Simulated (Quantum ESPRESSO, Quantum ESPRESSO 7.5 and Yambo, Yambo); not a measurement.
## Excitons of GaN (F-43m): kernels and approximations

How far does the k mesh set the exciton binding of GaN (F-43m)?

Main program and level: Quantum ESPRESSO 7.5 and Yambo 5.3.0; PBE and many-body steps on it, plane waves.

Report form: the programs' logs are mostly left out.

## (1) The starting structure

The structure is cubic, space group F-43m (No. 216). The conventional cell has a = 4.507 Å, b = 4.507 Å, c = 4.507 Å, α = 90.00°, β = 90.00°, γ = 90.00°. Nearest to Ga lie 4 N at 1.95 Å. Nearest to N lie 4 Ga at 1.95 Å. Farther neighbours and most contacts between anions are not listed.

The cell and positions are those that the Materials Project relaxed with its own functionals (PBE, PBE+U or r2SCAN), kept fixed. This is not the form that GaN usually takes at ambient conditions.

## (2) Empty states on the mesh, 6×6×6 mesh, 60 bands

This step: Quantum ESPRESSO 7.5; DFT, PBE, plane waves, norm-conserving pseudopotentials.

The sums over transitions need many empty states on a uniform mesh; this step solves for them.

The input, pw.in:

```
&control
  calculation = 'nscf'
  prefix = 'x'
  outdir = 'o'
  pseudo_dir = 'pseudo'
/
&system
  ibrav = 0
  nat = 2
  ntyp = 2
  ecutwfc = 72.0
  nbnd = 60
  force_symmorphic = .true.
/
&electrons
  conv_thr = 1e-9
  electron_maxstep = 80
  diago_full_acc = .true.
  diago_thr_init = 5e-6
/
ATOMIC_SPECIES
  Ga 69.723 Ga.upf
  N 14.007 N.upf
CELL_PARAMETERS angstrom
  0.0000000000 2.2535006075 2.2535006075
  2.2535006075 0.0000000000 2.2535006075
  2.2535006075 2.2535006075 0.0000000000
ATOMIC_POSITIONS crystal
  Ga 0.0000000000 0.0000000000 0.0000000000
  N 0.7500000000 0.7500000000 0.7500000000
K_POINTS automatic
  6 6 6 0 0 0
```

Launch:

```console
> OMP_NUM_THREADS=1 mpirun -n 4 pw.x -nk 4 -in pw.in > pw.out
```

Elapsed: 3.8 s, on 4 MPI ranks of Arm Neoverse V1, shared host; peak memory 0.19 GiB; 15 s of CPU time.

This step gave:

```
gap                                                           : 1.759 eV
k of the valence top                                          : 0, 0, 0
k of the conduction bottom                                    : 0, 0, 0
least direct gap                                              : 1.759 eV
k points computed                                             : 16
lowest point of the top converged band, above the valence top : 77.5441 eV
```

On this mesh the gap is 1.759 eV.

The density comes from a self-consistent run that is not shown.

## (3) Conversion and set-up

This step: Yambo 5.3.0; conversion and set-up on PBE, plane waves, norm-conserving pseudopotentials.

The states are converted to the many-body program's format and the q mesh is built.

Launch:

```console
> (cd o/x.save; p2y > p2y.log; mv SAVE ../..); yambo > setup.log
```

## (4) Screening and self-energy, 6×6×6 mesh, 60 bands, screening to 129.3 eV

Now the one-shot GW correction: screening in the RPA, then the self-energy of the levels asked for.

This step: G0W0 on PBE, plane waves, norm-conserving pseudopotentials.

The input, gw1.in:

```
HF_and_locXC
gw0
dyson
ppa
em1d
rim_cut
RandQpts= 1000000
RandGvec= 1 RL
EXXRLvcs= 72 Ry
VXCRLvcs= 288 Ry
Chimod= "HARTREE"
% BndsRnXp
 1 | 60 |
%
NGsBlkXp= 9.5 Ry
% LongDrXp
 1 | 1 | 1 |
%
% GbndRnge
 1 | 60 |
%
DysSolver= "n"
ExtendOut
PPAPntXp= 27.21138 eV
% QPkrange
 1 | 16 | 7 | 14 |
%
```

Launch:

```console
> OMP_NUM_THREADS=1 mpirun -n 4 yambo -F gw1.in -J gw1 -C gw1 > gw1.log
```

This step gave:

```yaml
g0w0_gap_on_the_mesh: 2.018 eV
starting_gap_on_the_mesh: 1.759 eV
k_of_the_valence_top: 0, 0, 0
k_of_the_conduction_bottom: 0, 0, 0
least_direct_g0w0_gap_on_the_computed_points: 2.018 eV
```

The gap on the mesh goes from 1.76 eV to 2.02 eV, a correction of +0.26 eV.

The gap opens by 0.260 eV; the next steps shift the empty bands rigidly by 0.260 eV.

## (5) Excitons

Optical absorption needs the electron-hole interaction, solved here in a basis of vertical transitions on the mesh.

This step: Bethe-Salpeter equation on PBE with a scissors shift, plane waves, norm-conserving pseudopotentials.

The input, bse3.in:

```
optics
bss
bse
em1s
dipoles
rim_cut
RandQpts= 1000000
RandGvec= 1 RL
Chimod= "HARTREE"
BSKmod= "SEX"
BSEmod= "resonant"
BSSmod= "d"
BSENGexx= 30 Ry
BSENGBlk= 6 Ry
% BSEQptR
 1 | 1 |
%
% BSEBands
 7 | 14 |
%
% BEnRange
 0 | 7 | eV
%
% BDmRange
 0.1 | 0.1 | eV
%
BEnSteps= 141
% BLongDir
 1 | 0 | 0 |
%
% BndsRnXs
 1 | 33 |
%
NGsBlkXs= 6 Ry
% LongDrXs
 1 | 1 | 1 |
%
% KfnQP_E
 0.26 | 1.0 | 1.0 |
%
WRbsWF
```

Launch:

```console
> OMP_NUM_THREADS=1 mpirun -n 4 yambo -F bse3.in -J bse3 -C bse3 > bse3.log
```

This step gave:

* transitions in the window: 3240
* direct gap of the transition levels: 2.019 eV
* lowest state: 1.695 eV
* first strong exciton (over a fiftieth of the strongest listed): 1.695 eV
* binding of the lowest state below the direct gap: 0.3241 eV
* Coulomb term of one mesh cell: 0.3666 eV

The binding is 0.88 times the screened Coulomb term of one mesh cell (0.37 eV), so it is not shown settled.

The lowest state lies at 1.695 eV, 0.324 eV under the direct gap.

Lines within 3 meV are set at the lowest of them, and the highest group, which the list may cut short, is left out. Exciton lines, with heights relative to the strongest:

```tsv
position (eV)	lines merged	strength, relative
1.695	3	66
3.491	3	100
3.547	3	0.0
3.558	2	0.0
3.593	8	0.0
4.573	3	33
```

The ε₂ has structure finer than the step of the table below, so its rows give means over 0.25 eV, whole bins alone (the curve runs from 0 to 7 eV). Peaks (eV: height): BSE 1.700: 10.3, 3.500: 15.5, 4.600: 6.00, 5.050: 18.2, 6.200: 16.3, 6.700: 16.4; no electron-hole interaction 2.000: 7.79, 3.900: 10.3, 4.900: 3.46, 5.500: 11.6, 5.900: 5.13, 6.650: 12.7.

Field along x; broadening 0.1 eV; transition window only. Limits: finite bands, cutoff and mesh; exchange with frozen shells missing; no spin-orbit coupling; exciton not shown settled in the k mesh. Table of ε₂ by photon energy; means over each step:

```tsv
photon energy (eV)	BSE	no electron-hole interaction
0.25	0.0980	0.0595
0.50	0.126	0.0718
0.75	0.176	0.0906
1.00	0.284	0.123
1.25	0.614	0.187
1.50	2.87	0.363
1.75	6.77	1.26
2.00	1.32	5.62
2.25	0.521	1.70
2.50	0.411	0.469
2.75	0.486	0.298
3.00	0.850	0.291
3.25	3.05	0.397
3.50	11.0	0.848
3.75	2.80	4.51
4.00	1.09	5.53
4.25	1.26	1.10
4.50	4.15	0.709
4.75	3.98	1.52
5.00	12.3	2.58
5.25	7.76	2.76
5.50	5.02	8.55
5.75	5.17	3.94
6.00	12.0	3.36
6.25	11.6	3.07
6.50	6.13	6.20
6.75	13.5	8.98
```

## (6) Levels from G0W0

This step: Bethe-Salpeter equation on PBE with G0W0 levels, plane waves, norm-conserving pseudopotentials.

bse4.in, as its differences from bse3.in of step 5:

```diff
@@ -21,3 +21,3 @@
 % BEnRange
- 0 | 7 | eV
+ 0 | 6 | eV
 %
@@ -26,3 +26,3 @@
 %
-BEnSteps= 141
+BEnSteps= 121
 % BLongDir
@@ -37,5 +37,3 @@
 %
-% KfnQP_E
- 0.26 | 1.0 | 1.0 |
-%
+KfnQPdb= "E < ./gw1/ndb.QP"
 WRbsWF
```

Launch:

```console
> OMP_NUM_THREADS=1 mpirun -n 4 yambo -F bse4.in -J bse4,bse3_W -C bse4 > bse4.log
```

This step gave:

```yaml
transitions_in_the_window: 3240
direct_gap_of_the_transition_levels: 2.018 eV
lowest_state: 1.695 eV
first_strong_exciton_over_a_fiftieth_of_the_strongest_listed: 1.695 eV
binding_of_the_lowest_state_below_the_direct_gap: 0.3230 eV
coulomb_term_of_one_mesh_cell: 0.3666 eV
```

The binding is 0.88 times the screened Coulomb term of one mesh cell (0.37 eV), so it is not shown settled.

The lowest state lies at 1.695 eV, 0.323 eV under the direct gap.

The ε₂ has structure finer than the step of the table below, so its rows give means over 0.25 eV, whole bins alone (the curve runs from 0 to 6 eV). Peaks (eV: height): BSE 1.700: 9.90, 3.800: 14.7, 5.150: 6.90, 5.500: 17.1; no electron-hole interaction 2.000: 7.78, 4.200: 10.2, 5.500: 3.65, 5.950: 10.5.

Field along x; broadening 0.1 eV; transition window only. Limits: finite bands, cutoff and mesh; exchange with frozen shells missing; no spin-orbit coupling; exciton not shown settled in the k mesh. The ε₂ by photon energy; means over each step:

```tsv
photon energy (eV)	BSE	no electron-hole interaction
0.25	0.0868	0.0539
0.50	0.113	0.0654
0.75	0.159	0.0833
1.00	0.261	0.114
1.25	0.575	0.178
1.50	2.74	0.351
1.75	6.53	1.25
2.00	1.24	5.61
2.25	0.450	1.67
2.50	0.308	0.437
2.75	0.301	0.251
3.00	0.382	0.212
3.25	0.657	0.234
3.50	2.01	0.330
3.75	10.0	0.670
4.00	3.77	3.13
4.25	1.01	6.66
4.50	0.735	1.29
4.75	1.03	0.569
5.00	3.65	0.541
5.25	5.58	1.11
5.50	12.7	2.95
5.75	4.69	4.34
```

## (7) Triplet (no exchange term)

This step: Bethe-Salpeter equation on PBE with a scissors shift, plane waves, norm-conserving pseudopotentials.

bse5.in, as its differences from bse4.in of step 6:

```diff
@@ -12,3 +12,3 @@
 BSSmod= "d"
-BSENGexx= 30 Ry
+BSENGexx= 1 RL
 BSENGBlk= 6 Ry
@@ -37,3 +37,5 @@
 %
-KfnQPdb= "E < ./gw1/ndb.QP"
+% KfnQP_E
+ 0.26 | 1.0 | 1.0 |
+%
 WRbsWF
```

Launch:

```console
> OMP_NUM_THREADS=1 mpirun -n 4 yambo -F bse5.in -J bse5,bse3_W -C bse5 > bse5.log
```

The lowest triplet lies at 1.675 eV; without spin-orbit coupling triplets are dark, so no spectrum is read.

## (8) Beyond Tamm-Dancoff

bse6.in, as its differences from bse5.in of step 7:

```diff
@@ -10,5 +10,5 @@
 BSKmod= "SEX"
-BSEmod= "resonant"
+BSEmod= "coupling"
 BSSmod= "d"
-BSENGexx= 1 RL
+BSENGexx= 30 Ry
 BSENGBlk= 6 Ry
@@ -18,3 +18,3 @@
 % BSEBands
- 7 | 14 |
+ 7 | 12 |
 %
```

Launch:

```console
> OMP_NUM_THREADS=1 mpirun -n 4 yambo -F bse6.in -J bse6,bse3_W -C bse6 > bse6.log
```

Numbers from this step:

```
transitions in the window                                      : 1944
direct gap of the transition levels                            : 2.019 eV
lowest state                                                   : 1.693 eV
first strong exciton (over a fiftieth of the strongest listed) : 1.693 eV
binding of the lowest state below the direct gap               : 0.3255 eV
Coulomb term of one mesh cell                                  : 0.3666 eV
```

The binding is 0.89 times the screened Coulomb term of one mesh cell (0.37 eV), so it is not shown settled.

The lowest state lies at 1.693 eV, 0.326 eV under the direct gap.

Field along x; broadening 0.1 eV; transition window only. Limits: finite bands, cutoff and mesh; exchange with frozen shells missing; no spin-orbit coupling; exciton not shown settled in the k mesh. The ε₂ by photon energy; read off at these points:

```tsv
photon energy (eV)	BSE	no electron-hole interaction
0.00	0	0
0.15	0.0168	0.00882
0.30	0.0347	0.0181
0.50	0.0634	0.0320
0.65	0.0917	0.0444
0.80	0.131	0.0599
0.95	0.191	0.0804
1.15	0.346	0.122
1.30	0.624	0.174
1.45	1.44	0.267
1.60	5.19	0.464
1.70	9.72	0.753
1.80	4.65	1.42
1.95	1.38	5.47
2.10	0.667	4.86
2.25	0.442	1.32
2.45	0.354	0.492
2.60	0.360	0.332
2.75	0.419	0.271
2.90	0.555	0.258
3.10	1.04	0.292
3.25	2.30	0.367
3.40	8.20	0.531
3.50	14.2	0.754
3.55	10.5	0.938
3.75	2.08	3.57
3.90	1.13	10.3
4.05	0.890	3.07
4.20	0.956	1.19
4.40	1.90	0.691
4.55	5.42	0.683
4.70	3.27	0.980
4.85	3.82	2.53
5.05	16.6	1.96
5.20	8.23	1.85
5.35	3.60	4.34
5.50	4.53	11.6
5.55	5.70	9.22
5.70	3.92	3.39
5.85	5.83	4.55
6.00	12.5	3.05
```

The program warns that the window of bands cuts a degenerate level, which breaks the symmetry of states and spectrum.

## (9) Finite momentum (q 2)

The input, bse7.in:

```
optics
bss
bse
em1s
dipoles
rim_cut
RandQpts= 1000000
RandGvec= 1 RL
Chimod= "HARTREE"
BSKmod= "SEX"
BSEmod= "resonant"
BSSmod= "d"
BSENGexx= 30 Ry
BSENGBlk= 6 Ry
% BSEQptR
 2 | 2 |
%
% BSEBands
 7 | 13 |
%
% BEnRange
 0 | 5 | eV
%
% BDmRange
 0.1 | 0.1 | eV
%
BEnSteps= 101
% BLongDir
 1 | 0 | 0 |
%
% BndsRnXs
 1 | 33 |
%
NGsBlkXs= 6 Ry
% LongDrXs
 1 | 1 | 1 |
%
% KfnQP_E
 0.26 | 1.0 | 1.0 |
%
WRbsWF
```

Launch:

```console
> OMP_NUM_THREADS=1 mpirun -n 4 yambo -F bse7.in -J bse7,bse3_W -C bse7 > bse7.log
```

Numbers from this step:

| Property | Result |
| --- | --- |
| transitions in the window | 2592 |
| lowest state | 1.964 eV |
| first strong exciton (over a fiftieth of the strongest listed) | 3.303 eV |

The lowest state lies at 1.964 eV.

The program warns that the window of bands cuts a degenerate level, which breaks the symmetry of states and spectrum.

## (10) Finite momentum (q 3)

bse8.in, as its differences from bse7.in of step 9:

```diff
@@ -15,3 +15,3 @@
 % BSEQptR
- 2 | 2 |
+ 3 | 3 |
 %
```

Launch:

```console
> OMP_NUM_THREADS=1 mpirun -n 4 yambo -F bse8.in -J bse8,bse3_W -C bse8 > bse8.log
```

This step gave:

| Property | Result |
| --- | --- |
| transitions in the window | 2592 |
| lowest state | 2.441 eV |
| first strong exciton (over a fiftieth of the strongest listed) | 4.435 eV |

The lowest state lies at 2.441 eV.

The program warns that the window of bands cuts a degenerate level, which breaks the symmetry of states and spectrum.

## (11) RPA with local fields (no direct term)

The input, bse9.in:

```
optics
bss
bse
em1s
dipoles
rim_cut
RandQpts= 1000000
RandGvec= 1 RL
Chimod= "HARTREE"
BSKmod= "HARTREE"
BSEmod= "resonant"
BSSmod= "h"
BSENGexx= 30 Ry
BSENGBlk= 6 Ry
% BSEQptR
 1 | 1 |
%
% BSEBands
 7 | 14 |
%
% BEnRange
 0 | 7 | eV
%
% BDmRange
 0.1 | 0.1 | eV
%
BEnSteps= 141
% BLongDir
 1 | 0 | 0 |
%
% BndsRnXs
 1 | 33 |
%
NGsBlkXs= 6 Ry
% LongDrXs
 1 | 1 | 1 |
%
% KfnQP_E
 0.26 | 1.0 | 1.0 |
%
BSHayTrs= -0.02
```

Launch:

```console
> OMP_NUM_THREADS=1 mpirun -n 4 yambo -F bse9.in -J bse9,bse3_W -C bse9 > bse9.log
```

This step gave:

| Item | Value |
| --- | --- |
| transitions in the window | 3240 |
| direct gap of the transition levels | 2.019 eV |

The ε₂ has structure finer than the step of the table below, so its rows give means over 0.25 eV, whole bins alone (the curve runs from 0 to 7 eV). Peaks (eV: height): BSE 2.050: 7.38, 3.900: 9.06, 4.950: 2.93, 5.550: 10.2, 5.900: 5.08, 6.700: 10.6; no electron-hole interaction 2.000: 7.79, 3.900: 10.3, 4.900: 3.46, 5.500: 11.6, 5.900: 5.13, 6.650: 12.7.

Field along x; broadening 0.1 eV; transition window only. Limits: finite bands, cutoff and mesh; exchange with frozen shells missing; no spin-orbit coupling. Table of ε₂ by photon energy; means over each step:

```tsv
photon energy (eV)	BSE	no electron-hole interaction
0.25	0.0556	0.0595
0.50	0.0671	0.0718
0.75	0.0845	0.0906
1.00	0.114	0.123
1.25	0.174	0.187
1.50	0.333	0.363
1.75	1.12	1.26
2.00	5.31	5.62
2.25	1.76	1.70
2.50	0.457	0.469
2.75	0.279	0.298
3.00	0.263	0.291
3.25	0.343	0.397
3.50	0.681	0.848
3.75	3.28	4.51
4.00	5.74	5.53
4.25	1.13	1.10
4.50	0.636	0.709
4.75	1.17	1.52
5.00	2.18	2.58
5.25	2.01	2.76
5.50	7.52	8.55
5.75	4.08	3.94
6.00	3.36	3.36
6.25	2.45	3.07
6.50	4.01	6.20
6.75	7.77	8.98
```

## (12) Window without empty bands

The input, bse10.in:

```
optics
bss
bse
em1s
dipoles
rim_cut
RandQpts= 1000000
RandGvec= 1 RL
Chimod= "HARTREE"
BSKmod= "SEX"
BSEmod= "resonant"
BSSmod= "d"
BSENGexx= 30 Ry
BSENGBlk= 6 Ry
% BSEQptR
 1 | 1 |
%
% BSEBands
 8 | 9 |
%
% BEnRange
 0 | 5 | eV
%
% BDmRange
 0.1 | 0.1 | eV
%
BEnSteps= 101
% BLongDir
 1 | 0 | 0 |
%
% BndsRnXs
 1 | 33 |
%
NGsBlkXs= 6 Ry
% LongDrXs
 1 | 1 | 1 |
%
% KfnQP_E
 0.26 | 1.0 | 1.0 |
%
WRbsWF
```

Launch:

```console
> OMP_NUM_THREADS=1 mpirun -n 4 yambo -F bse10.in -J bse10,bse3_W -C bse10 > bse10.log
```

The run stopped with an error.

The program's words: [ERROR] STOP signal received while in[08.01.01] Transition pre-analysis @q1 [ERROR] The whole BSE has zero dimension !

The fault put into this input: window without empty bands.

## (13) Empty states on the mesh, 8×8×8 mesh, 22 bands

This step: Quantum ESPRESSO 7.5; DFT, PBE, plane waves, norm-conserving pseudopotentials.

Edit pw.in of step 2 so:

```diff
@@ -11,3 +11,3 @@
   ecutwfc = 72.0
-  nbnd = 60
+  nbnd = 22
   force_symmorphic = .true.
@@ -31,2 +31,2 @@
 K_POINTS automatic
-  6 6 6 0 0 0
+  8 8 8 0 0 0
```

Launch:

```console
> OMP_NUM_THREADS=1 mpirun -n 4 pw.x -nk 4 -in pw.in > pw.out
```

The job ended after 2.5 s (4 MPI ranks; peak memory 0.17 GiB).

This step gave:

```yaml
gap: 1.759 eV
k_of_the_valence_top: 0, 0, 0
k_of_the_conduction_bottom: 0, 0, 0
least_direct_gap: 1.759 eV
k_points_computed: 29
lowest_point_of_the_top_converged_band_above_the_valence_top: 29.64 eV
```

On this mesh the gap is 1.759 eV.

## (14) Conversion and set-up

This step: Yambo 5.3.0; conversion and set-up on PBE, plane waves, norm-conserving pseudopotentials.

Launch:

```console
> (cd o/x.save; p2y > p2y.log; mv SAVE ../..); yambo > setup.log
```

## (15) k mesh (8×8×8)

This step: Bethe-Salpeter equation on PBE with a scissors shift, plane waves, norm-conserving pseudopotentials.

The input, bse12.in:

```
optics
bss
bse
em1s
dipoles
rim_cut
RandQpts= 1000000
RandGvec= 1 RL
Chimod= "HARTREE"
BSKmod= "SEX"
BSEmod= "resonant"
BSSmod= "d"
BSENGexx= 30 Ry
BSENGBlk= 4 Ry
% BSEQptR
 1 | 1 |
%
% BSEBands
 7 | 14 |
%
% BEnRange
 0 | 6 | eV
%
% BDmRange
 0.1 | 0.1 | eV
%
BEnSteps= 121
% BLongDir
 1 | 0 | 0 |
%
% BndsRnXs
 1 | 22 |
%
NGsBlkXs= 4 Ry
% LongDrXs
 1 | 1 | 1 |
%
% KfnQP_E
 0.26 | 1.0 | 1.0 |
%
WRbsWF
```

Launch:

```console
> OMP_NUM_THREADS=1 mpirun -n 4 yambo -F bse12.in -J bse12 -C bse12 > bse12.log
```

Numbers from this step:

- transitions in the window: 7680
- direct gap of the transition levels: 2.019 eV
- lowest state: 1.754 eV
- first strong exciton (over a fiftieth of the strongest listed): 1.754 eV
- binding of the lowest state below the direct gap: 0.2651 eV
- Coulomb term of one mesh cell: 0.3025 eV

The binding is 0.88 times the screened Coulomb term of one mesh cell (0.30 eV), so it is not shown settled.

The lowest state lies at 1.754 eV, 0.265 eV under the direct gap.

The ε₂ has structure finer than the step of the table below, so its rows give means over 0.2 eV, whole bins alone (the curve runs from 0 to 6 eV). Peaks (eV: height): BSE 1.75: 4.82, 3.00: 9.53, 3.70: 3.61, 4.15: 5.21, 4.60: 7.78, 5.40: 10.8; no electron-hole interaction 2.00: 3.34, 3.30: 5.62, 4.00: 2.42, 4.40: 2.96, 4.85: 3.81, 5.90: 6.14.

Field along x; broadening 0.1 eV; transition window only. Limits: finite bands, cutoff and mesh; exchange with frozen shells missing; no spin-orbit coupling; exciton not shown settled in the k mesh. ε₂ against photon energy; means over each step:

```tsv
photon energy (eV)	BSE	no electron-hole interaction
0.2	0.0701	0.0439
0.4	0.0811	0.0492
0.6	0.0964	0.0561
0.8	0.120	0.0655
1.0	0.159	0.0793
1.2	0.240	0.102
1.4	0.476	0.146
1.6	1.80	0.258
1.8	3.53	0.754
2.0	0.943	2.67
2.2	0.485	1.05
2.4	0.493	0.368
2.6	0.800	0.287
2.8	2.49	0.355
3.0	7.45	0.692
3.2	2.47	2.83
3.4	1.16	3.80
3.6	2.11	1.02
3.8	2.79	0.926
4.0	2.98	1.98
4.2	3.98	1.32
4.4	3.23	2.44
4.6	6.43	1.47
4.8	3.85	2.81
5.0	5.88	2.24
5.2	8.69	2.00
5.4	9.55	3.80
5.6	6.48	5.22
5.8	4.84	5.43
```

The program warns that the window of bands cuts a degenerate level, which breaks the symmetry of states and spectrum.

(Continued in part 2 of 2.)

[Paths, hosts, dates, memory and timing lines, banners, echoed tables and standing remarks are left out of the program output.]

[Logs are printed without paths, hosts, clocks, repeated set-up lines and the standing remarks that a program may print on its own settings, such as how far it seeks lower states.]

[Runs of the session that timed out or met a known fault of the program may be left out.]

[Hosts, paths, dates, database ids (printed as entryN), source tags and the programs' standing remarks are cut or masked in the printed files.]
